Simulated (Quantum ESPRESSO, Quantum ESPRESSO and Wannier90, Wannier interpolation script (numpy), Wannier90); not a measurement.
# CrTe: cost and accuracy of the Hall conductivities

Aim: repeat the whole chain for CrTe with tighter settings, and see what each step buys.

Method: PBE, plane waves, spinors with spin–orbit coupling; Wannier interpolation, in Quantum ESPRESSO and Wannier90.

Most raw output is cut from this account.

## Step 1: Starting point

Symmetry: P6_3/mmc, No. 194, hexagonal system. Conventional cell: a = 3.981 Å, b = 3.981 Å, c = 6.211 Å, α = 90.00°, β = 90.00°, γ = 120.00°. Cr has 6 Te at 2.77 Å and 2 Cr at 3.11 Å nearest. Nearest to Te lie 6 Cr at 2.77 Å. Farther neighbours and most contacts between anions are not listed.

Structure file:

```cif
data_structure
_symmetry_space_group_name_H-M 'P 1'
_symmetry_Int_Tables_number 1
_cell_length_a 3.9810
_cell_length_b 3.9810
_cell_length_c 6.2110
_cell_angle_alpha 90.000
_cell_angle_beta 90.000
_cell_angle_gamma 120.000
_cell_volume 85.25
loop_
_atom_site_label
_atom_site_type_symbol
_atom_site_fract_x
_atom_site_fract_y
_atom_site_fract_z
_atom_site_occupancy
Cr1 Cr 0.00000 0.00000 0.00000 1
Cr2 Cr 0.00000 0.00000 0.50000 1
Te3 Te 0.33333 0.66667 0.25000 1
Te4 Te 0.66667 0.33333 0.75000 1
```

The cell is taken from the Crystallography Open Database. 

## Step 2: The state with spin–orbit coupling, Quantum ESPRESSO

Without spin–orbit coupling the anomalous Hall conductivity of a collinear magnet vanishes, so the run uses two-component states. It also sets the energy scale for the windows of the Wannier step. With the coupling on, the direction of the moments lowers the symmetry and decides which components may be finite.

Starting order: parallel moments, majority spin along (0.00, 0.00, 1.00).

scf.in

```
&control
  calculation = 'scf', prefix = 'w', outdir = './tmp', pseudo_dir = './pseudo'
/
&system
  ibrav = 0, nat = 4, ntyp = 2
  ecutwfc = 71
  occupations = 'smearing', smearing = 'fd', degauss = 0.003675
  nbnd = 79
  noncolin = .true., lspinorb = .true.
  starting_magnetization(1) = 0.321, angle1(1) = 0.0000, angle2(1) = 0.0000
/
&electrons
  conv_thr = 1e-09, mixing_beta = 0.4, mixing_mode = 'plain', electron_maxstep = 100
/
CELL_PARAMETERS angstrom
 3.98100000 0.00000000 0.00000000
 -1.99050000 3.44764713 0.00000000
 0.00000000 0.00000000 6.21100000
ATOMIC_SPECIES
 Cr 1.0 Cr.upf
 Te 1.0 Te.upf
ATOMIC_POSITIONS crystal
 Cr 0.00000000 0.00000000 0.00000000
 Cr 0.00000000 0.00000000 0.50000000
 Te 0.33333333 0.66666667 0.25000000
 Te 0.66666667 0.33333333 0.75000000
K_POINTS automatic
 5 5 3 0 0 0
```

The run is started by

```console
$ OMP_NUM_THREADS=1 mpirun -n 4 pw.x -nk 4 -in scf.in > scf.out
```

It took 74 s on 4 MPI ranks of Arm Neoverse V1, shared host.

This step gave:

| Item | Value |
| --- | --- |
| Fermi energy | 13.66 eV |
| magnetization | 0, 0, 7.35 μB |
| absolute magnetization | 7.86 μB |

The run ends ferromagnetic, in the typed pattern.

## Step 3: Non-self-consistent run

This interface needs every point of a uniform mesh, without symmetry, and many empty states for the outer window.

nscf.in

```
&control
  calculation = 'nscf', prefix = 'w', outdir = './tmp', pseudo_dir = './pseudo', verbosity = 'low'
/
&system
  ibrav = 0, nat = 4, ntyp = 2
  ecutwfc = 71
  occupations = 'smearing', smearing = 'fd', degauss = 0.003675
  nbnd = 98
  noncolin = .true., lspinorb = .true.
  starting_magnetization(1) = 0.321, angle1(1) = 0.0000, angle2(1) = 0.0000
  nosym = .true., noinv = .true.
/
&electrons
  conv_thr = 1e-09, mixing_beta = 0.4, mixing_mode = 'plain', electron_maxstep = 100, diago_full_acc = .true.
/
CELL_PARAMETERS angstrom
 3.98100000 0.00000000 0.00000000
 -1.99050000 3.44764713 0.00000000
 0.00000000 0.00000000 6.21100000
ATOMIC_SPECIES
 Cr 1.0 Cr.upf
 Te 1.0 Te.upf
ATOMIC_POSITIONS crystal
 Cr 0.00000000 0.00000000 0.00000000
 Cr 0.00000000 0.00000000 0.50000000
 Te 0.33333333 0.66666667 0.25000000
 Te 0.66666667 0.33333333 0.75000000
K_POINTS crystal
27
 0.0000000000 0.0000000000 0.0000000000 0.03703704
 0.0000000000 0.0000000000 0.3333333333 0.03703704
 0.0000000000 0.0000000000 0.6666666667 0.03703704
 ... (the rest of the uniform mesh)
```

The run is started by

```console
$ OMP_NUM_THREADS=1 mpirun -n 4 pw.x -nk 4 -in nscf.in > nscf.out
```

It took 2.3 min on 4 MPI ranks; 9 min of CPU time.

## Step 4: Overlaps, projections and spin matrices

Overlaps between neighbouring points give spreads and the position operator; the spin matrices serve the spin current.

pw2wan.in

```
&inputpp
  outdir = './tmp', prefix = 'w', seedname = 'w'
  write_mmn = .true., write_amn = .true., write_spn = .true., spn_formatted = .true.
/
```

The run is started by

```console
$ OMP_NUM_THREADS=1 mpirun -n 4 pw2wannier90.x -in pw2wan.in > pw2wannier90.out
```

It took 28 s on 4 MPI ranks; 1.8 min of CPU time.

## Step 5: Wannier90

The subspace is chosen for smoothness across the zone with the frozen states kept; with no localisation steps the functions are the projections of the trial orbitals on that subspace.

w.win

```
num_wann = 40
num_bands = 62
exclude_bands = 1-36
dis_win_max = 23.72
dis_froz_max = 15.66
dis_num_iter = 100
dis_conv_tol = 1e-7
dis_mix_ratio = 0.8
num_iter = 0
conv_tol = 1e-6
conv_window = 4
num_print_cycles = 50
guiding_centres = true
spinors = true
spn_formatted = true
write_u_matrices = true
begin projections
f=0.000000,0.000000,0.000000:s;d
f=0.000000,0.000000,0.500000:s;d
f=0.333333,0.666667,0.250000:s;p
f=0.666667,0.333333,0.750000:s;p
end projections
begin unit_cell_cart
ang
 3.98100000 0.00000000 0.00000000
 -1.99050000 3.44764713 0.00000000
 0.00000000 0.00000000 6.21100000
end unit_cell_cart
begin atoms_frac
Cr 0.00000000 0.00000000 0.00000000
Cr 0.00000000 0.00000000 0.50000000
Te 0.33333333 0.66666667 0.25000000
Te 0.66666667 0.33333333 0.75000000
end atoms_frac
mp_grid = 3 3 3
begin kpoints
 0.0000000000 0.0000000000 0.0000000000
 0.0000000000 0.0000000000 0.3333333333
 0.0000000000 0.0000000000 0.6666666667
 ... (the rest of the uniform mesh)
end kpoints
```

The run is started by

```console
$ OMP_NUM_THREADS=1 mpirun -n 4 wannier90.x w > wannier90.out
```

Wannier90's subspace iteration was stopped at its cap, which is common practice; the check of the interpolation is the first test of the model.

This step gave:

```
gauge-invariant spread : 48.50 Å²
diagonal spread        : 3.517 Å²
off-diagonal spread    : 31.73 Å²
total spread           : 83.75 Å²
```

Interpolated by postw90 (geninterp) along a path through the zone, the model misses the run's bands near the Fermi energy by 54 meV r.m.s. (308 meV at most).

## Step 6: Berry-phase sums

The Berry curvature peaks sharply where spin–orbit coupling splits states near the Fermi energy, so the sum is repeated on finer meshes, and a temperature smooths the occupation step.

A script takes Wannier90's subspace and gauge as they are, with no iterations of its own, and reads the exact spin matrices. Pairs of states closer than 0.02 eV are damped in the spin and orbital sums (the key broadening serves the optics alone). Meshes are rounded to multiples of the Wannier mesh, and the results are averaged over the point group, which imposes its zeros and equalities. Vectors are given as (σ_yz, σ_zx, σ_xy). The axis is that of the majority spin, which the programs print as a positive magnetization (up less down electrons); the magnetic moment of electrons points against their spin, so papers that count along it give the other sign.

berry.in

```
seed = w
model = wannier90
reduce_mesh = true
fermi_energy = 13.66339
temperature = 300
threads = 4
electrons = 24
moments = -0.000 0.000 3.455  0.000 -0.000 3.455  -0.000 -0.000 -0.090  0.000 -0.000 -0.090
meshes = 24 24 24  51 51 51  75 75 75
outer_window = -0.24 23.72
frozen_window = -0.24 15.66
broadening = 0.05
plane = -0.5 -0.0 -0.5  1 0 0  0 0 1
plane_points = 61
node_window = 0.2
node_mesh = 10
```

The run is started by

```console
$ python berry.py berry.in
```

Wall time 61 s (4 threads); peak memory 0.29 GiB; 3.3 min of CPU time.

The model misses the run's bands near the Fermi energy by more than 50 meV r.m.s. or 400 meV, so its sums are not taken as properties.

This step gave:

| Property | Result |
| --- | --- |
| least singular value of the projections | 2.99e-9 |
| miss along the path near the Fermi energy, r.m.s. | 0.0539 eV |
| miss along the path near the Fermi energy, largest | 0.308 eV |

## Step 7: Self-consistent run, Quantum ESPRESSO

The chain is run anew with the cutoff, the self-consistent mesh, the Wannier mesh and the top of the frozen window raised together, so their effects aren't told apart.

Starting order: parallel moments, majority spin along (0.00, 0.00, 1.00).

scf.in, as its differences from that of step 2:

```diff
@@ -5,3 +5,3 @@
   ibrav = 0, nat = 4, ntyp = 2
-  ecutwfc = 71
+  ecutwfc = 80
   occupations = 'smearing', smearing = 'fd', degauss = 0.003675
@@ -27,2 +27,2 @@
 K_POINTS automatic
- 5 5 3 0 0 0
+ 6 6 4 0 0 0
```

The run is started by

```console
$ OMP_NUM_THREADS=1 mpirun -n 4 pw.x -nk 4 -in scf.in > scf.out
```

The job ended after 3.1 min (4 MPI ranks; 12 min of CPU time).

Read from the output:

| Property | Result |
| --- | --- |
| Fermi energy | 13.69 eV |
| magnetization | 0, 0, 7.51 μB |
| absolute magnetization | 7.96 μB |

The run ends ferromagnetic, in the typed pattern.

Against the run before, the free energy moves by -45 meV an atom.

## Step 8: Wannier90

Wannier90 is run for this member, with no localisation steps.

w.win, as its differences from that of step 5:

```diff
@@ -3,4 +3,4 @@
 exclude_bands = 1-36
-dis_win_max = 23.72
-dis_froz_max = 15.66
+dis_win_max = 23.73
+dis_froz_max = 16.69
 dis_num_iter = 100
@@ -34,3 +34,3 @@
 end atoms_frac
-mp_grid = 3 3 3
+mp_grid = 4 4 3
 begin kpoints
```

The run is started by

```console
$ OMP_NUM_THREADS=1 mpirun -n 4 wannier90.x w > wannier90.out
```

Wannier90's subspace iteration was stopped at its cap, which is common practice; the check of the interpolation is the first test of the model.

Read from the output:

```
gauge-invariant spread : 57.98 Å²
diagonal spread        : 2.140 Å²
off-diagonal spread    : 36.58 Å²
total spread           : 96.70 Å²
```

Interpolated by postw90 (geninterp) along a path through the zone, the model misses the run's bands near the Fermi energy by 43 meV r.m.s. (276 meV at most).

## Step 9: Berry-phase sums

The same sums are made on Wannier90's model.

berry.in

```
seed = w
model = wannier90
reduce_mesh = true
fermi_energy = 13.69282
temperature = 300
threads = 4
electrons = 24
moments = -0.000 0.000 3.499  0.000 -0.000 3.499  0.000 0.000 -0.081  0.000 -0.000 -0.081
meshes = 24 24 18  56 56 42  84 84 63
outer_window = -0.24 23.73
frozen_window = -0.24 16.69
broadening = 0.05
plane = -0.5 -0.0 -0.5  1 0 0  0 0 1
plane_points = 61
node_window = 0.2
node_mesh = 10
```

The run is started by

```console
$ python berry.py berry.in
```

Run time: 89 s. Hardware: 4 threads; peak memory 0.4 GiB; 5 min of CPU time.

The model follows the run's bands within 1.5 eV of the Fermi energy to 43 meV r.m.s. and 276 meV at worst, inside the 50 and 400 meV that were set as limits.

On the meshes from coarse to fine the Hall conductivity along the spin axis at 300 K reads 379, 309 and 379 S/cm. The last step changes it by about 18 %, so the sum is not converged.

On the meshes from coarse to fine the spin Hall component z:xy at 300 K reads -102, -77 and -80 (hbar/e) S/cm. The last step changes it by about 3 %.

## Step 10: SCF on spinors, Quantum ESPRESSO

Starting order: parallel moments, majority spin along (0.00, 0.00, 1.00).

scf.in, as its differences from that of step 7:

```diff
@@ -5,3 +5,3 @@
   ibrav = 0, nat = 4, ntyp = 2
-  ecutwfc = 80
+  ecutwfc = 94
   occupations = 'smearing', smearing = 'fd', degauss = 0.003675
@@ -27,2 +27,2 @@
 K_POINTS automatic
- 6 6 4 0 0 0
+ 8 8 5 0 0 0
```

The run is started by

```console
$ OMP_NUM_THREADS=1 mpirun -n 4 pw.x -nk 4 -in scf.in > scf.out
```

The job ended after 5.7 min (4 MPI ranks; 23 min of CPU time).

This step gave:

```yaml
fermi_energy: 13.69 eV
magnetization: 0, 0, 7.44 μB
absolute_magnetization: 7.92 μB
```

The run ends ferromagnetic, in the typed pattern.

Against the run before, the free energy moves by -6.5 meV an atom.

## Step 11: Wannier90

w.win, as its differences from that of step 8:

```diff
@@ -4,3 +4,3 @@
 dis_win_max = 23.73
-dis_froz_max = 16.69
+dis_froz_max = 17.69
 dis_num_iter = 100
@@ -34,3 +34,3 @@
 end atoms_frac
-mp_grid = 4 4 3
+mp_grid = 5 5 3
 begin kpoints
```

The run is started by

```console
$ OMP_NUM_THREADS=1 mpirun -n 4 wannier90.x w > wannier90.out
```

Wannier90's subspace iteration was stopped at its cap, which is common practice; the check of the interpolation is the first test of the model.

Read from the output:

```
gauge-invariant spread : 69.53 Å²
diagonal spread        : 10.64 Å²
off-diagonal spread    : 44.67 Å²
total spread           : 124.8 Å²
```

Interpolated by postw90 (geninterp) along a path through the zone, the model misses the run's bands near the Fermi energy by 34 meV r.m.s. (183 meV at most).

## Step 12: Sums over the zone

berry.in

```
seed = w
model = wannier90
reduce_mesh = true
fermi_energy = 13.68822
temperature = 300
threads = 4
electrons = 24
moments = 0.000 0.000 3.477  -0.000 -0.000 3.477  -0.000 -0.000 -0.085  -0.000 0.000 -0.085
meshes = 30 30 18  60 60 36  90 90 54
outer_window = -0.24 23.73
frozen_window = -0.24 17.69
broadening = 0.05
plane = -0.5 -0.0 -0.5  1 0 0  0 0 1
plane_points = 61
node_window = 0.2
node_mesh = 10
```

The run is started by

```console
$ python berry.py berry.in
```

Wall time 80 s (4 threads); peak memory 0.53 GiB; 4.3 min of CPU time.

Counting electrons on the dense mesh moves the Fermi energy by -21 meV from the typed one; the mesh and smearing of the self-consistent run and the miss of the model all enter. All sums of the script use the moved value.

The model follows the run's bands within 1.5 eV of the Fermi energy to 34 meV r.m.s. and 183 meV at worst, inside the 50 and 400 meV that were set as limits.

On the meshes from coarse to fine the Hall conductivity along the spin axis at 300 K reads 234, 208 and 251 S/cm. The last step changes it by about 17 %, so the sum is not converged.

On the meshes from coarse to fine the spin Hall component z:xy at 300 K reads -44, -47 and -48 (hbar/e) S/cm. The last step changes it by about 1 %, so at the Fermi energy the sum has settled for this model.

## Step 13: Trends

```csv
run,Hall conductivity along the spin axis (S/cm),spin Hall conductivity ((hbar/e) S/cm),"miss along the path near the Fermi energy, r.m.s. (eV)"
"1088.5 eV, SCF 6×6×4, Wannier 4×4×3",379,-80,0.0434
"1278.9 eV, SCF 8×8×5, Wannier 5×5×3",251,-48,0.0336
```

The runs together. Anomalous Hall conductivity against shift of the Fermi energy, zero at the neutral filling:

```csv
shift of the Fermi energy (eV),"1088.5 eV, SCF 6×6×4, Wannier 4×4×3 (S/cm)","1278.9 eV, SCF 8×8×5, Wannier 5×5×3 (S/cm)"
-1.50,43,-11.9
-1.40,-564,-288
-1.35,-666,-445
-1.25,-280,-469
-1.20,-164,-311
-1.10,-131,-134
-1.00,-256,-184
-0.95,-324,-320
-0.85,-517,-562
-0.75,-410,-400
-0.70,-366,-329
-0.60,-313,-249
-0.55,-394,-297
-0.45,-469,-486
-0.35,-306,-430
-0.30,-321,-374
-0.20,-310,-282
-0.10,-116,-118
-0.05,86.5,34.5
0.00,379,251
0.05,657,402
0.10,748,505
0.20,298,65.8
0.30,-429,-772
0.35,-465,-770
0.45,-404,-633
0.55,-483,-587
0.60,-504,-566
0.70,-488,-437
0.75,-498,-354
0.85,-878,-777
0.95,-980,-925
1.00,-953,-1000
1.10,-1154,-1017
1.20,-851,-823
1.25,-612,-642
1.35,-578,-128
1.40,-514,-243
1.50,-22.2,-450
```

## Step 14: What came out

```
Hall conductivity along the spin axis, 1088.5 eV, SCF 6×6×4, Wannier 4×4×3 : 379 S/cm, in doubt
Hall conductivity along the spin axis, 1278.9 eV, SCF 8×8×5, Wannier 5×5×3 : 251 S/cm, in doubt
```

Runs whose values don't stand are left out. From the first to the last of the runs compared the Hall conductivity along the spin axis goes from 379 to 251 S/cm; the last two still differ by 128, so even the tightest is not shown to be converged. In doubt for 1088.5 eV, SCF 6×6×4, Wannier 4×4×3: the Hall value (not converged in the mesh; a trial orbital is missing at some k-point) and the spin Hall value (on the coarsest mesh the averaging over the point group removed a part that isn't small against it; a trial orbital is missing at some k-point). In doubt for 1278.9 eV, SCF 8×8×5, Wannier 5×5×3: the Hall value (not converged in the mesh; a trial orbital is missing at some k-point) and the spin Hall value (on the coarsest mesh the averaging over the point group removed a part that isn't small against it; a trial orbital is missing at some k-point). The spin Hall value goes -80? → -48? (? marks a value in doubt). The net moment goes 7.51 → 7.44 μB, and the miss along the path 43 → 34 meV. Only the intrinsic part is computed; wherever there are carriers, scattering adds side-jump and skew parts of either sign. The typed magnetic state was kept; it was not shown to be the lowest, and a real sample may order otherwise.

[Logs and program files are shortened in this print: banners, set-up blocks, solver, clock and traceback lines can be left out without a mark of their own.]

[Logs are printed without paths, hosts, clocks, repeated set-up lines and the standing remarks that a program may print on its own settings, such as how far it seeks lower states.]

[Hosts, paths, dates, database ids (printed as entryN), source tags and the programs' standing remarks are cut or masked in the printed files.]

[Where a cell is said to come from a database of computed structures, the database is the Materials Project.]

[Lattice constants of own cells that a recipe calls measured were typed without a cited source.]

[This study's Quantum ESPRESSO runs used version 7.5.]
